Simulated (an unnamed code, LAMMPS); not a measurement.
**Glassy 59SiO2-41ZnO (mol %) (140 atoms): from LDA to hybrid functionals**

Aim: see how levels and forces of glassy 59SiO2-41ZnO (mol %) (140 atoms) change from semilocal to hybrid functionals, and at what cost.

Calculated with the unnamed code; Kohn-Sham DFT, PBE, PAW (set soft_2), plane waves.

## 1. The structure

The cell holds 140 atoms: 32 Si, 22 Zn and 86 O. Its edges and angles: a = 12.245 Å, b = 12.245 Å, c = 12.245 Å, α = 90.0°, β = 90.0°, γ = 90.0°. 140 atoms (32 Si, 22 Zn, 86 O) placed at random at 3.08 g/cm³, melted at 4000 K for 10 ps at fixed volume with the Morse and Coulomb pair potential with partial charges (Pedone, Malavasi, Menziani, Cormack and Segre, J. Phys. Chem. B 110, 11780 (2006)). Quenched from 4000 K to 300 K at 50 K/ps and fixed volume, held 10 ps at zero pressure, then minimised at fixed cell.

What the set-up can't give: The quench rate of 50 K/ps is orders of magnitude faster than experiment, which tends to freeze in extra defects. The network of bonds at the start is that of the classical potential that made the cell, and needn't be the one that DFT or experiment would give. Sampling is at Γ alone, for a cell whose shortest periodic width is 12 Å.

## 2. How the cell was made

A classical potential supplies the starting structure, since it reaches far longer times than DFT.

This step: classical MD, Morse and Coulomb pair potential with partial charges (Pedone, Malavasi, Menziani, Cormack and Segre, J. Phys. Chem. B 110, 11780 (2006)) (LAMMPS 22 Jul 2025 - Update 4).

File in.lmp:

```
# melt-quench of Si32Zn22O86
units metal
atom_style charge
boundary p p p
region box block 0 12.6016 0 12.6016 0 12.6016
create_box 3 box
mass 1 28.0850   # Si
mass 2 65.3800   # Zn
mass 3 15.9990   # O
create_atoms 1 random 32 659200 NULL overlap 1.5 maxtry 2000
create_atoms 2 random 22 659207 NULL overlap 1.5 maxtry 2000
create_atoms 3 random 86 659214 NULL overlap 1.5 maxtry 2000
pair_style hybrid/overlay pedone 5.5 coul/long 8.0
pair_coeff * * coul/long
pair_coeff 1 3 pedone 0.340554 2.006700 2.100000 1   # Si-O
pair_coeff 2 3 pedone 0.001221 3.150679 2.851850 1   # Zn-O
pair_coeff 3 3 pedone 0.042395 1.379316 3.618701 22   # O-O
set type 1 charge 2.4
set type 2 charge 1.2
set type 3 charge -1.2
kspace_style pppm 1.0e-4
neigh_modify delay 0 every 1 check yes
thermo_style custom step time temp pe press density
thermo_modify norm yes
timestep 0.002
thermo 100
min_style cg
minimize 1e-4 1e-4 200 2000
reset_timestep 0
velocity all create 4000 659201 mom yes dist gaussian
fix lim all nve/limit 0.05
fix lan all langevin 4000 4000 0.2 659202 zero yes
thermo 500
run 1000 post no
# [... 10 lines left out ...]
thermo 1666
fix md all npt temp 300 300 0.2 iso 0 0 2
run 5000 post no
unfix md
thermo 100
min_style cg
minimize 0 1e-3 2000 20000
write_dump all custom glass.dump id type xs ys zs modify sort id
```

Launch:

```console
$ lmp -in in.lmp -log none -nocite
```

Numbers of over 12 decimals in the logs are rounded to 6 here.

The program printed:

```text
LAMMPS (22 Jul 2025 - Update 4)
Created orthogonal box = (0 0 0) to (12.6016 12.6016 12.6016)
Created 32 atoms
Created 22 atoms
Created 86 atoms
PPPM initialization ...
  G vector (1/distance) = 0.38948481
  grid = 15 15 15
  estimated relative force accuracy = 3.8955332e-05
   Step          Time           Temp          PotEng         Press         Density
         0   0              0             -0.71686973     639646.85      3.0810322
        93   0.186          0             -14.477999     -26246.81       3.0810322
93 steps with 140 atoms
Minimization stats:
  Stopping criterion = energy tolerance
  Energy initial, next-to-last, final =
    -0.716869728330214  -14.4769431932096  -14.4779986821325
  Force two-norm initial, final = 371.01211 2.8506455
  Iterations, force evaluations = 93 115
   Step          Time           Temp          PotEng         Press         Density
         0   0              4000          -14.477999      12113.442      3.0810322
       500   1              1843.7657     -14.293883      7557.3229      3.0810322
      1000   2              2062.5047     -14.324433     -7891.5037      3.0810322
1000 steps with 140 atoms
   Step          Time           Temp          PotEng         Press         Density
[... 2 lines left out ...]
      2499   4.998          4168.8027     -14.030977      13094.616      3.0810322
      3332   6.664          3909.8475     -13.995947      21048.339      3.0810322
      4165   8.33           3647.8705     -14.066652     -11153.835      3.0810322
      4998   9.996          4242.3873     -14.010735      33147.33       3.0810322
      5831   11.662         4219.5878     -14.038177      21877.241      3.0810322
[... 1 line left out ...]
5000 steps with 140 atoms
   Step          Time           Temp          PotEng         Press         Density
[... 12 lines left out ...]
37000 steps with 140 atoms
   Step          Time           Temp          PotEng         Press         Density
[... 3 lines left out ...]
     46648   93.296         289.0075      -14.681984     -3910.2259      3.3191898
     48000   96             300.35396     -14.682232      3302.4177      3.3578979
5000 steps with 140 atoms
   Step          Time           Temp          PotEng         Press         Density
     48000   96             300.35396     -14.682233      3301.9806      3.3578979
     48015   96.03          300.35396     -14.719922      472.99194      3.3578979
15 steps with 140 atoms
Minimization stats:
  Stopping criterion = linesearch alpha is zero
  Energy initial, next-to-last, final =
     -14.6822327881301  -14.7199220211686  -14.7199220211686
  Force two-norm initial, final = 15.359956 0.68919412
  Iterations, force evaluations = 15 63
```

## 3. Plane-wave single point

The first run fixes the reference, at a cutoff of 420 eV.

File input.yaml:

```yaml
crystal:
  lattice:
    - [12.24528, 0.0, 0.0]
    - [0.0, 12.24528, 0.0]
    - [0.0, 0.0, 12.24528]
  atoms:
    - { symbol: Si, position: [0.0999, 0.02325, 0.6879] }
    - { symbol: Si, position: [0.77795, 0.70374, 0.04334] }
    - { symbol: Si, position: [0.68118, 0.28292, 0.70627] }
    - { symbol: Si, position: [0.22772, 0.08714, 0.89836] }
    - { symbol: Si, position: [0.39918, 0.57818, 0.95534] }
    - { symbol: Si, position: [0.84353, 0.12564, 0.93377] }
    - { symbol: Si, position: [0.43111, 0.44977, 0.48727] }
    - { symbol: Si, position: [0.0904, 0.71712, 0.51365] }
    - { symbol: Si, position: [0.19997, 0.30897, 0.01607] }
    - { symbol: Si, position: [0.44592, 0.98886, 0.84637] }
    - { symbol: Si, position: [0.63805, 0.10231, 0.2624] }
    - { symbol: Si, position: [0.89722, 0.62881, 0.81913] }
    - { symbol: Si, position: [0.68032, 0.69752, 0.6941] }
    - { symbol: Si, position: [0.00181, 0.77136, 0.12722] }
    - { symbol: Si, position: [0.43749, 0.20596, 0.69806] }
    - { symbol: Si, position: [0.21364, 0.94017, 0.47102] }
    - { symbol: Si, position: [0.37054, 0.82882, 0.18734] }
    - { symbol: Si, position: [0.1052, 0.77017, 0.7585] }
    - { symbol: Si, position: [0.67617, 0.9894, 0.48089] }
    - { symbol: Si, position: [0.64576, 0.2734, 0.96618] }
    - { symbol: Si, position: [0.07425, 0.27155, 0.43573] }
    - { symbol: Si, position: [0.03151, 0.46247, 0.70138] }
    - { symbol: Si, position: [0.66138, 0.74333, 0.42903] }
    - { symbol: Si, position: [0.3494, 0.76306, 0.79492] }
    - { symbol: Si, position: [0.38229, 0.06799, 0.27841] }
    - { symbol: Si, position: [0.69382, 0.42508, 0.5085] }
    - { symbol: Si, position: [0.45615, 0.62443, 0.31737] }
    - { symbol: Si, position: [0.03321, 0.99938, 0.04356] }
    - { symbol: Si, position: [0.05382, 0.95198, 0.28806] }
    - { symbol: Si, position: [0.31778, 0.22114, 0.47636] }
    - { symbol: Si, position: [0.74811, 0.31141, 0.29728] }
    - { symbol: Si, position: [0.08735, 0.51784, 0.35611] }
    [... 102 atom lines left out ...]
    - { symbol: O, position: [0.72146, 0.32489, 0.42565] }
    - { symbol: O, position: [0.0368, 0.82828, 0.2415] }
    - { symbol: O, position: [0.64064, 0.87359, 0.42496] }
    - { symbol: O, position: [0.36914, 0.93999, 0.25754] }
    - { symbol: O, position: [0.02103, 0.86947, 0.03836] }
    - { symbol: O, position: [0.3797, 0.47539, 0.60224] }
kpoints:
  mp_grid: { grid: [1, 1, 1] }
hamiltonian:
  xc: pbe
scf:
  occupations: { method: gaussian, width: 0.025 }
output:
  forces: true
  stress: true
  populations: true
  dos:
    method: { smearing: { sigma: 0.08 } }
    de: 0.1
    projected: { site_lists: { O: [O], Si: [Si], Zn: [Zn] } }
  eigenvalues: true
  write_density: true
  write_potential: true
  volumetric_format: npy
```

Launch:

```console
$ dft run input.yaml --threads 4 --pin off --max-ram 15872MiB --backend cpu --events-out ev --progress --plain --runs-dir out
```

The program printed:

```text
Engine: dft, aarch64-unknown-linux-gnu
Pseudopotentials: kind: paw
Pseudopotential: Si, paw, valence charge 4, recommended cutoff 420 eV (normal), Si.paw
Pseudopotential: Zn, paw, valence charge 12, recommended cutoff 420 eV (normal), Zn.paw
Pseudopotential: O, paw, valence charge 6, recommended cutoff 420 eV (normal), O.paw
[... 5 lines on functional and potentials left out ...]
Crystal: 140 atoms, lattice volume = 1836.142 Å³
Basis set: ecut = 420 eV, 35825 PW (Γ), exchange–correlation on 180×180×180 points (8 copies of the dense FFT grid, shifted against one another)
Bands: 594, of which v1, the nominal top of the filled ones, is band 454 counted from 1 (453 counted from 0)
Symmetry: 1 space group operations
Space group: P1 (ITA 1), of the structure as read, at distance tolerance 1.2e-4 Å
k-points: 1
[... 7 lines on functional and potentials left out ...]
Initial density: superposition of atomic densities (neutral atoms: chi_scale 0, normalization atom), corrected by the library's trained network
Initial wavefunctions: pseudopotential atomic-orbital guess
Functional: x = pbe(κ = 0.804, μ = 0.219515), c = pbe(β = 0.066725)
SCF iter   1: F=—  HF=-142261.919006 eV  |F-HF|=—  |Δ(HF+E_count)|=         —  Δρ=2.25e-3  dr2=1.76e-1  ethr=1.77e-3  ⟨swp⟩=6.0  Hψ=2593  notcnv=0  defer=43
preconditioner: auto → Resta (q_TF=auto, 2.426 Å⁻¹)  ε∞=4.0  [insulator: Δε(μ)=2.567 eV  Ē_g=14.980 eV  σ=0.025 eV  W_gap=1.00  n_scr=460 (ndim 8)  ℏωp=26.1 eV  f_vac=0.157  D(μ)=0.00/eV (n_scr^D=0)  ε∞_Penn≈4.0]
SCF iter   2: F=—  HF=-142261.905082 eV  |F-HF|=—  |Δ(HF+E_count)|=   1.39e-2  Δρ=1.24e-3  dr2=5.35e-2  ethr=1.94e-5  ⟨swp⟩=2.0  Hψ=1014  notcnv=0  defer=133
SCF iter   3: F=—  HF=-142261.900400 eV  |F-HF|=—  |Δ(HF+E_count)|=   4.68e-3  Δρ=6.91e-4  dr2=1.56e-2  ethr=5.89e-6  ⟨swp⟩=2.0  Hψ=849  notcnv=0  defer=133
SCF iter   4: F=—  HF=-142261.896902 eV  |F-HF|=—  |Δ(HF+E_count)|=   3.50e-3  Δρ=2.72e-4  dr2=1.78e-3  ethr=1.72e-6  ⟨swp⟩=2.0  Hψ=850  notcnv=0  defer=133
SCF iter   5: F=—  HF=-142261.896720 eV  |F-HF|=—  |Δ(HF+E_count)|=   1.82e-4  Δρ=1.71e-4  dr2=5.36e-4  ethr=1.96e-7  ⟨swp⟩=2.0  Hψ=844  notcnv=0  defer=133
SCF iter   6: F=—  HF=-142261.896660 eV  |F-HF|=—  |Δ(HF+E_count)|=   5.99e-5  Δρ=5.20e-5  dr2=5.85e-5  ethr=5.91e-8  ⟨swp⟩=2.0  Hψ=844  notcnv=0  defer=133
SCF iter   7: F=—  HF=-142261.901111 eV  |F-HF|=—  |Δ(HF+E_count)|=   4.45e-3  Δρ=2.61e-5  dr2=1.18e-5  ethr=6.44e-9  ⟨swp⟩=2.0  Hψ=1027  notcnv=0  defer=133
SCF iter   8: F=—  HF=-142261.901113 eV  |F-HF|=—  |Δ(HF+E_count)|=   2.19e-6  Δρ=1.16e-5  dr2=2.55e-6  ethr=1.30e-9  ⟨swp⟩=2.0  Hψ=852  notcnv=0  defer=133
SCF iter   9: F=—  HF=-142261.901114 eV  |F-HF|=—  |Δ(HF+E_count)|=   1.43e-6  Δρ=5.74e-6  dr2=5.62e-7  ethr=2.80e-10  ⟨swp⟩=2.0  Hψ=842  notcnv=0  defer=133
SCF iter  10: F=-142261.901114 eV  HF=-142261.901114 eV  |F-HF|=3.96e-8  |Δ(HF+E_count)|=   7.41e-8  Δρ=1.83e-6  dr2=6.84e-8  ethr=1.10e-11  ⟨swp⟩=15.0  Hψ=5471  notcnv=0
SCF 1 converged in 10 iterations: F = -142261.901114 eV  dr2 = 6.84e-8
  greatest PAW one-centre occupation: 0.992 electrons in one spin orbital (limit 2), on the Zn atom at site 43 (counted from 0), in its partial waves of l = 2
SCF converged after 10 iterations
Free energy (F): -142261.901114 eV
Harris-Foulkes:  -142261.901114 eV  (|F-HF|=3.96e-8)
Internal energy: -142261.901114 eV  (E = F + TS)
E sigma→0 (E₀):  -142261.901114 eV
Fermi energy:    5.539452 eV
--- Per-component energies (eV) ---
  E_band       = -2463.417997
  E_kinetic    = 19651.329562
  E_local      = -91544.960070  (includes V_loc(G=0)·N_el)
  E_nonlocal   = 18579.580643
  E_hartree    = 36906.069859
  E_xc         = -11155.240737
  E_vxc        = -10773.785902  (∫ρ·V_xc dr)
  E_paw        = -70425.020867  (= ΣΔE_a)
  E_vpaw       = -12187.942895  (= ΣTr[D̂ρ^β])
  E_aug_tail   = 0.211783  (compensation charges beyond the density's cutoff)
  E_ewald      = -44273.871287
  E_smearing   = -0.000000  (= −TS)
  E_closure    = -0.000000  (closes the sum)
  Σ components = -142261.901114   (vs F -142261.901114, Δ=0.00e0)
--- Forces (eV/Å), atoms counted from 1 ---
  atom   1  Si     1.47981541    -1.97940269     0.04256481
  atom   2  Si     1.46684622    -0.44813666    -1.38467545
  atom   3  Si    -0.87098342    -0.21840965     0.49442450
  atom   4  Si    -0.69896085    -0.72561283    -0.78016133
  atom   5  Si    -0.71632300     1.73537229    -0.80367046
  atom   6  Si     0.21233025     1.25213384    -0.13570882
  atom   7  Si     1.49843713    -0.27875236    -0.94767530
  atom   8  Si     0.03906448     0.78934583     0.54429897
  atom   9  Si    -0.11787275    -0.25956335     0.61589575
  atom  10  Si    -1.52132037    -0.46042587    -0.75564299
  atom  11  Si    -0.41165849     0.09616363     0.85527984
  atom  12  Si    -0.12322768     0.29032912    -0.61432829
  atom  13  Si     0.11613512     0.12265111    -0.15045355
  atom  14  Si    -0.15299588     2.26923683    -0.05219920
[...]
atom 139  O      0.20332753    -0.74129320    -0.87775652
  atom 140  O     -1.17561798     0.58567799     2.07122014
  max |Σ_I F_I| component: 2.62e-5 eV/Å
--- Stress (GPa, compression-positive) ---
        6.198931      -0.721106      -0.860129
       -0.721107       6.124431      -0.794127
       -0.860129      -0.794128       5.858899
  P = ⅓ Tr σ = 6.0608 GPa (60.608 kbar)
--- Band table (eV) ---
  k-point 0: bands = ["-16.7905", "-16.6376", "-16.4901", "-16.2988", [... 578 levels ...], "14.4534", "14.4834", "14.4944", "14.5352", "14.5876", "14.6042", "14.6595", "14.6854", "14.6905", "14.7012", "14.7387", "14.7567"]
--- Löwdin populations: 140 sites ---
  site symbol       q [e]
     0     Si      2.2334
     1     Si      2.2778
     2     Si      2.2367
[...]
139      O      7.0007
  spilling = 0.011243 (of n_electrons = 908.000000)
```

The job ended after 70 s (4 threads of Arm Neoverse V1, shared host; peak memory 3 GiB; 4.5 min of CPU time).

Numbers from this run:

- free energy: -142261.9011 eV
- free energy per atom: -1016.1564 eV/atom
- SCF cycles: 10
- pressure: 6.061 GPa
- r.m.s. force component: 0.8895 eV/Å
- longest force: 3.195 eV/Å
- Fermi energy: 5.539 eV
- gap (highest filled to lowest empty level): 2.432 eV
- spilling of the projection: 0.01124

The r.m.s. force component of 0.89 eV/Å and the pressure of 6.1 GPa set the scale for the differences below.

(Continued in part 2 of 3.)

[Logs are printed without paths, hosts, clocks, repeated set-up lines and the standing remarks that a program may print on its own settings, such as how far it seeks lower states.]

[Hosts, paths, dates, database ids (printed as entryN), source tags and the programs' standing remarks are cut or masked in the printed files.]
